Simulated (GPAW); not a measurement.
# Cost against accuracy in the optics of BAs

Settings are changed, step by step, from a base run on BAs.

Main program and level: GPAW 26.7.0; DFT, LDA, plane-wave PAW (GPAW data sets), scalar-relativistic, RPA, optical limit.

### 1. The structure

It takes space group F-43m (No. 216, cubic). The conventional cell has a = 4.777 Å, b = 4.777 Å, c = 4.777 Å, α = 90.00°, β = 90.00°, γ = 90.00°. As has 4 B at 2.07 Å nearest. B has 4 As at 2.07 Å nearest. Farther neighbours are not listed.

Structure file:

```
As B
1.0
     0.00000    2.38850    2.38850
     2.38850    0.00000    2.38850
     2.38850    2.38850    0.00000
As B
1 1
Direct
  0.75000 0.75000 0.75000
  0.00000 0.00000 0.00000
```

### 2. Bands for the response

At the fixed density, many empty bands are solved on the mesh of the response, since the spectrum sums over them.

This step: DFT, LDA, plane-wave PAW (GPAW data sets), scalar-relativistic, bands at fixed density (GPAW 26.7.0).

Input file nscf.py:

```python
from ase.dft.bandgap import bandgap
from gpaw import GPAW, FermiDirac

calc = GPAW('gs.gpw').fixed_density(kpts={'size': (12, 12, 12), 'gamma': True}, nbands=33, convergence={'bands': 27},
                                    occupations=FermiDirac(0.001), txt='nscf.txt')
print('gap (eV)', bandgap(calc, output=None)[0])
print('direct gap (eV)', bandgap(calc, direct=True, output=None)[0])
print('top band over the Fermi level (eV)', min(calc.get_eigenvalues(kpt=k)[26] for k in range(len(calc.get_ibz_k_points()))) - calc.get_fermi_level())
calc.write('full.gpw', mode='all')
```

Launch:

```console
> OMP_NUM_THREADS=1 python nscf.py
```

Numbers of over 12 decimals in the logs are rounded to 6 here.

The program printed:

```text
Diagonalizing LCAO Hamiltonian
Converting LCAO to pw mode
convergence criteria:
- Maximum integral of absolute [eigenst]ate change: 4e-08 eV^2 / valence electron
maximum number of iterations: 150

SCF iterations
|iter     |      energy | eigst |  dens |
|iter:   1||             | +3.60 |       |
|iter:   2||             | +1.97 |       |
|iter:   3||             | -0.09 |       |
[...]
|iter:   9||             | -6.69 |       |
|iter:  10||             | -7.31 |       |
|iter:  11||             | -7.77c|       |
SCF steps: 11
  __  _  _
 | _ |_)|_||  |
 |__||  | ||/\| - 26.7.0

Versions:
  Python: 3.12.14
  ASE:    3.29.0
  Numpy:  2.5.5
  Scipy:  1.18.1
  Libxc:  7.0.0

Input parameters:
  mode=PW(ecut=500.0),
  convergence={'bands': 27},
  gpts=array([18, 18, 18]),
  kpts=MonkhorstPack(size=(12, 12, 12), gamma=True),
  maxiter=150,
  nbands=33,
  occupations=Occupations(name='fermi-dirac', width=0.001, fixmagmom=False),
  parallel={},
  xc=XC(name='LDA')

--- standard output ---
gap (eV) 1.137572
direct gap (eV) 3.270399
top band over the Fermi level (eV) 37.392916
```

It took 39 s on 1 thread of Arm Neoverse V1, shared host; peak memory 0.16 GiB.

Read-outs, printed or worked out from the files:

| Item | Value |
| --- | --- |
| gap on the k-mesh | 1.138 eV |
| direct gap on the mesh | 3.270 eV |

### 3. Dielectric function, RPA

Transitions between filled and empty bands, summed over the zone, give the optical response, so mesh, band count and broadening shape it.

The induced potential is part of this response.

This step: DFT, LDA, plane-wave PAW (GPAW data sets), scalar-relativistic, RPA, optical limit (GPAW 26.7.0).

Input file df.py:

```python
from gpaw.response.df import DielectricFunction

df = DielectricFunction('full.gpw', frequencies={'type': 'nonlinear', 'domega0': 0.03, 'omega2': 8},
                        ecut=50,
                        eta=0.15,
                        nbands=27,
                        txt='df.txt')
for direction in ['x']:
    df.get_dielectric_function(xc='RPA', direction=direction, filename=f'df_{direction}.csv')
```

Launch:

```console
> OMP_NUM_THREADS=1 python df.py
```

The program printed:

```text
Using integrator: PointIntegrator
NonLinearFrequencyDescriptor(from 0.000 to 64.253 eV, 496 points)
Nonperiodic BCs:  [False False False]
Using integrator: PointIntegrator
NonLinearFrequencyDescriptor(from 0.000 to 64.253 eV, 496 points)
Nonperiodic BCs:  [False False False]

Calculating chi0 body with:
    Ground state adapter containing:
    Number of spins: 1
    Number of kpoints: 1728
    Number of irreducible kpoints: 72
    Number of completely occupied states: 4
    Number of partially occupied states: 4

    Linear response parametrization:
    q_c: [0.0, 0.0, 0.0]
[...]
Calculating chi0 optical extensions with:
    Ground state adapter containing:
    Number of spins: 1
    Number of kpoints: 1728
    Number of irreducible kpoints: 72
    Number of completely occupied states: 4
    Number of partially occupied states: 4

    Linear response parametrization:
    Number of frequency points: 496
    Planewave cutoff: 50.0
    Number of bands: 27
    Number of planewaves: 15
    Broadening (eta): 0.15
Integrating chi0 head and wings.

Symmetries of q_c:
    Direct symmetries (Uq -> q): 24
    Indirect symmetries (TUq -> q): 24
In total 48 allowed symmetries.

72 groups of equivalent kpoints. 95.833333% reduction.

Integral kind: spectral function wings
```

The job ended after 5 s (1 thread; peak memory 0.2 GiB).

Numbers from this step:

```
electronic dielectric constant ε∞, mean over x, y and z (by symmetry where fewer were run) : 9.707
main peak of Im epsilon, first axis                                                        : 5.495 eV
```

The Im ε, E ∥ x has structure finer than the step of the table below, so its rows give means over 0.5 eV, whole bins alone (the curve runs from 0 to 14.0 eV). Peaks (eV: height): 5.51: 32.0, 6.49: 20.8.

Values under the direct gap are tails of Lorentzian lines. The Im ε, E ∥ x by photon energy; means over each step:

photon energy (eV), Im ε, E ∥ x and a bar:
```
      0.5        0.0 
      1.0        0.1 
      1.5        0.2 
      2.0        0.3 
      2.5        0.5 
      3.0        1.2 #
      3.5        4.4 #####
      4.0        9.2 ##########
      4.5       13.0 ###############
      5.0       17.9 ####################
      5.5       26.7 ##############################
      6.0       14.8 #################
      6.5       18.3 #####################
      7.0       10.7 ############
      7.5        7.1 ########
      8.0        4.9 #####
      8.5        4.0 ####
      9.0        4.7 #####
      9.5        3.2 ####
     10.0        2.3 ###
     10.5        1.5 ##
     11.0        1.6 ##
     11.5        1.8 ##
     12.0        1.5 ##
     12.5        1.3 #
     13.0        1.0 #
     13.5        1.1 #
```

### 4. Scissors of 0.4 eV

The gap is opened by hand; the transitions move up and the static response falls.

df.py: that of step 3 with these lines changed.

```diff
@@ -6,2 +6,3 @@
                         nbands=27,
+                        eshift=0.4,
                         txt='df.txt')
```

Launch:

```console
> OMP_NUM_THREADS=1 python df.py
```

The program printed:

```text
Using integrator: PointIntegrator
NonLinearFrequencyDescriptor(from 0.000 to 64.253 eV, 496 points)
Nonperiodic BCs:  [False False False]
Using integrator: PointIntegrator
NonLinearFrequencyDescriptor(from 0.000 to 64.253 eV, 496 points)
Nonperiodic BCs:  [False False False]

Calculating chi0 body with:
    Ground state adapter containing:
    Number of spins: 1
    Number of kpoints: 1728
    Number of irreducible kpoints: 72
    Number of completely occupied states: 4
    Number of partially occupied states: 4

    Linear response parametrization:
    q_c: [0.0, 0.0, 0.0]
[...]
Calculating chi0 optical extensions with:
    Ground state adapter containing:
    Number of spins: 1
    Number of kpoints: 1728
    Number of irreducible kpoints: 72
    Number of completely occupied states: 4
    Number of partially occupied states: 4

    Linear response parametrization:
    Number of frequency points: 496
    Planewave cutoff: 50.0
    Number of bands: 27
    Number of planewaves: 15
    Broadening (eta): 0.15
Integrating chi0 head and wings.

Symmetries of q_c:
    Direct symmetries (Uq -> q): 24
    Indirect symmetries (TUq -> q): 24
In total 48 allowed symmetries.

72 groups of equivalent kpoints. 95.833333% reduction.

Integral kind: spectral function wings
```

Wall time 4.8 s (1 thread); peak memory 0.2 GiB.

Numbers from this step:

* electronic dielectric constant ε∞, mean over x, y and z (by symmetry where fewer were run): 9.133
* main peak of Im epsilon, first axis: 5.896 eV

The Im ε has structure finer than the step of the table below, so its rows give means over 0.5 eV, whole bins alone (the curve runs from 0 to 14.0 eV). Peaks (eV: height): base run 5.51: 32.0, 6.49: 20.8; scissors of 0.4 eV 5.92: 31.9, 6.93: 20.9.

The runs together. Im ε against photon energy; means over each step:

| photon energy (eV) | base run | scissors of 0.4 eV |
| --- | --- | --- |
| 0.5 | 0.0465 | 0.0367 |
| 1.0 | 0.0995 | 0.0776 |
| 1.5 | 0.169 | 0.128 |
| 2.0 | 0.274 | 0.200 |
| 2.5 | 0.474 | 0.314 |
| 3.0 | 1.16 | 0.550 |
| 3.5 | 4.41 | 1.51 |
| 4.0 | 9.25 | 5.55 |
| 4.5 | 13.0 | 9.89 |
| 5.0 | 17.9 | 14.0 |
| 5.5 | 26.7 | 19.5 |
| 6.0 | 14.8 | 25.1 |
| 6.5 | 18.3 | 14.9 |
| 7.0 | 10.7 | 17.6 |
| 7.5 | 7.08 | 9.62 |
| 8.0 | 4.90 | 6.52 |
| 8.5 | 4.04 | 4.58 |
| 9.0 | 4.68 | 4.31 |
| 9.5 | 3.24 | 4.38 |
| 10.0 | 2.31 | 3.10 |
| 10.5 | 1.48 | 2.11 |
| 11.0 | 1.60 | 1.44 |
| 11.5 | 1.79 | 1.69 |
| 12.0 | 1.50 | 1.75 |
| 12.5 | 1.33 | 1.45 |
| 13.0 | 1.03 | 1.26 |
| 13.5 | 1.09 | 1.06 |

ε∞ goes from 9.71 to 9.13 and the main peak goes from 5.50 to 5.90 eV, at about the same cost with the bands' step included (this step alone took 4.8 s, against 5 s).

### 5. Scissors of 0.8 eV

df.py: that of step 4 with these lines changed.

```diff
@@ -6,3 +6,3 @@
                         nbands=27,
-                        eshift=0.4,
+                        eshift=0.8,
                         txt='df.txt')
```

Launch:

```console
> OMP_NUM_THREADS=1 python df.py
```

The program printed:

```text
Using integrator: PointIntegrator
NonLinearFrequencyDescriptor(from 0.000 to 64.253 eV, 496 points)
Nonperiodic BCs:  [False False False]
Using integrator: PointIntegrator
NonLinearFrequencyDescriptor(from 0.000 to 64.253 eV, 496 points)
Nonperiodic BCs:  [False False False]

Calculating chi0 body with:
    Ground state adapter containing:
    Number of spins: 1
    Number of kpoints: 1728
    Number of irreducible kpoints: 72
    Number of completely occupied states: 4
    Number of partially occupied states: 4

    Linear response parametrization:
    q_c: [0.0, 0.0, 0.0]
[...]
Calculating chi0 optical extensions with:
    Ground state adapter containing:
    Number of spins: 1
    Number of kpoints: 1728
    Number of irreducible kpoints: 72
    Number of completely occupied states: 4
    Number of partially occupied states: 4

    Linear response parametrization:
    Number of frequency points: 496
    Planewave cutoff: 50.0
    Number of bands: 27
    Number of planewaves: 15
    Broadening (eta): 0.15
Integrating chi0 head and wings.

Symmetries of q_c:
    Direct symmetries (Uq -> q): 24
    Indirect symmetries (TUq -> q): 24
In total 48 allowed symmetries.

72 groups of equivalent kpoints. 95.833333% reduction.

Integral kind: spectral function wings
```

The job ended after 4.8 s (1 thread; peak memory 0.2 GiB).

Numbers from this step:

| Property | Result |
| --- | --- |
| electronic dielectric constant ε∞, mean over x, y and z (by symmetry where fewer were run) | 8.632 |
| main peak of Im epsilon, first axis | 6.294 eV |

The Im ε has structure finer than the step of the table below, so its rows give means over 0.25 eV, whole bins alone (the curve runs from 0 to 14.0 eV). Peaks (eV: height): base run 5.515: 32.0, 6.494: 20.8; scissors of 0.8 eV 6.282: 32.1, 7.323: 20.9.

The runs together. The Im ε by photon energy; means over each step:

| photon energy (eV) | base run | scissors of 0.8 eV |
| --- | --- | --- |
| 0.25 | 0.0228 | 0.0146 |
| 0.50 | 0.0463 | 0.0294 |
| 0.75 | 0.0713 | 0.0450 |
| 1.00 | 0.0991 | 0.0617 |
| 1.25 | 0.131 | 0.0799 |
| 1.50 | 0.168 | 0.100 |
| 1.75 | 0.213 | 0.124 |
| 2.00 | 0.272 | 0.151 |
| 2.25 | 0.350 | 0.185 |
| 2.50 | 0.465 | 0.226 |
| 2.75 | 0.655 | 0.279 |
| 3.00 | 1.06 | 0.351 |
| 3.25 | 2.14 | 0.455 |
| 3.50 | 4.22 | 0.623 |
| 3.75 | 7.43 | 0.960 |
| 4.00 | 9.25 | 1.88 |
| 4.25 | 10.9 | 3.69 |
| 4.50 | 13.2 | 6.85 |
| 4.75 | 15.3 | 8.99 |
| 5.00 | 16.8 | 10.4 |
| 5.25 | 23.3 | 12.9 |
| 5.50 | 29.9 | 14.7 |
| 5.75 | 19.2 | 16.4 |
| 6.00 | 13.8 | 21.7 |
| 6.25 | 16.2 | 29.7 |
| 6.50 | 19.8 | 21.6 |
| 6.75 | 14.9 | 14.3 |
| 7.00 | 10.5 | 15.4 |
| 7.25 | 8.27 | 19.6 |
| 7.50 | 7.26 | 16.1 |
| 7.75 | 5.48 | 11.2 |
| 8.00 | 5.10 | 8.52 |
| 8.25 | 3.89 | 7.59 |
| 8.50 | 3.95 | 5.75 |
| 8.75 | 4.80 | 5.22 |
| 9.00 | 4.97 | 4.14 |
| 9.25 | 3.59 | 3.84 |
| 9.50 | 3.31 | 4.64 |
| 9.75 | 2.80 | 5.12 |
| 10.00 | 2.37 | 3.83 |
| 10.25 | 1.74 | 3.34 |
| 10.50 | 1.46 | 2.95 |
| 10.75 | 1.40 | 2.47 |
| 11.00 | 1.61 | 1.87 |
| 11.25 | 1.81 | 1.50 |
| 11.50 | 1.80 | 1.41 |
| 11.75 | 1.66 | 1.55 |
| 12.00 | 1.52 | 1.81 |
| 12.25 | 1.36 | 1.82 |
| 12.50 | 1.37 | 1.70 |
| 12.75 | 1.10 | 1.56 |
| 13.00 | 1.01 | 1.38 |
| 13.25 | 1.12 | 1.40 |
| 13.50 | 1.08 | 1.16 |
| 13.75 | 1.05 | 1.00 |

ε∞ goes from 9.71 to 8.63 and the main peak goes from 5.50 to 6.29 eV, at about the same cost with the bands' step included (this step alone took 4.8 s, against 5 s).

### 6. Scissors of 1.2 eV

A scissors shift moves all empty bands up rigidly, as a cheap stand-in for the quasiparticle correction.

df.py: that of step 5 with these lines changed.

```diff
@@ -6,3 +6,3 @@
                         nbands=27,
-                        eshift=0.8,
+                        eshift=1.2,
                         txt='df.txt')
```

Launch:

```console
> OMP_NUM_THREADS=1 python df.py
```

The program printed:

```text
Using integrator: PointIntegrator
NonLinearFrequencyDescriptor(from 0.000 to 64.253 eV, 496 points)
Nonperiodic BCs:  [False False False]
Using integrator: PointIntegrator
NonLinearFrequencyDescriptor(from 0.000 to 64.253 eV, 496 points)
Nonperiodic BCs:  [False False False]

Calculating chi0 body with:
    Ground state adapter containing:
    Number of spins: 1
    Number of kpoints: 1728
    Number of irreducible kpoints: 72
    Number of completely occupied states: 4
    Number of partially occupied states: 4

    Linear response parametrization:
    q_c: [0.0, 0.0, 0.0]
[...]
Calculating chi0 optical extensions with:
    Ground state adapter containing:
    Number of spins: 1
    Number of kpoints: 1728
    Number of irreducible kpoints: 72
    Number of completely occupied states: 4
    Number of partially occupied states: 4

    Linear response parametrization:
    Number of frequency points: 496
    Planewave cutoff: 50.0
    Number of bands: 27
    Number of planewaves: 15
    Broadening (eta): 0.15
Integrating chi0 head and wings.

Symmetries of q_c:
    Direct symmetries (Uq -> q): 24
    Indirect symmetries (TUq -> q): 24
In total 48 allowed symmetries.

72 groups of equivalent kpoints. 95.833333% reduction.

Integral kind: spectral function wings
```

It took 4.9 s on 1 thread; peak memory 0.2 GiB.

This step gave:

| Property | Result |
| --- | --- |
| electronic dielectric constant ε∞, mean over x, y and z (by symmetry where fewer were run) | 8.194 |
| main peak of Im epsilon, first axis | 6.695 eV |

The Im ε has structure finer than the step of the table below, so its rows give means over 0.5 eV, whole bins alone (the curve runs from 0 to 14.0 eV). Peaks (eV: height): base run 5.51: 32.0, 6.49: 20.8; scissors of 1.2 eV 6.71: 32.0, 7.73: 20.9.

The runs together. Table of Im ε by photon energy; means over each step:

| photon energy (eV) | base run | scissors of 1.2 eV |
| --- | --- | --- |
| 0.5 | 0.0465 | 0.0242 |
| 1.0 | 0.0995 | 0.0503 |
| 1.5 | 0.169 | 0.0809 |
| 2.0 | 0.274 | 0.120 |
| 2.5 | 0.474 | 0.173 |
| 3.0 | 1.16 | 0.254 |
| 3.5 | 4.41 | 0.399 |
| 4.0 | 9.25 | 0.761 |
| 4.5 | 13.0 | 2.61 |
| 5.0 | 17.9 | 7.70 |
| 5.5 | 26.7 | 11.5 |
| 6.0 | 14.8 | 15.3 |
| 6.5 | 18.3 | 25.1 |
| 7.0 | 10.7 | 18.8 |
| 7.5 | 7.08 | 17.1 |
| 8.0 | 4.90 | 14.2 |
| 8.5 | 4.04 | 8.20 |
| 9.0 | 4.68 | 5.59 |
| 9.5 | 3.24 | 4.04 |
| 10.0 | 2.31 | 4.86 |
| 10.5 | 1.48 | 3.67 |
| 11.0 | 1.60 | 2.77 |
| 11.5 | 1.79 | 1.73 |
| 12.0 | 1.50 | 1.47 |
| 12.5 | 1.33 | 1.82 |
| 13.0 | 1.03 | 1.65 |
| 13.5 | 1.09 | 1.40 |

ε∞ goes from 9.71 to 8.19 and the main peak goes from 5.50 to 6.69 eV, at about the same cost with the bands' step included (this step alone took 4.9 s, against 5 s).

(Continued in part 2 of 2.)

[Machine, clock and banner lines and Python warnings are left out of the logs.]

[Logs are printed without paths, hosts, clocks, repeated set-up lines and the standing remarks that a program may print on its own settings, such as how far it seeks lower states.]

[Hosts, paths, dates, database ids (printed as entryN), source tags and the programs' standing remarks are cut or masked in the printed files.]
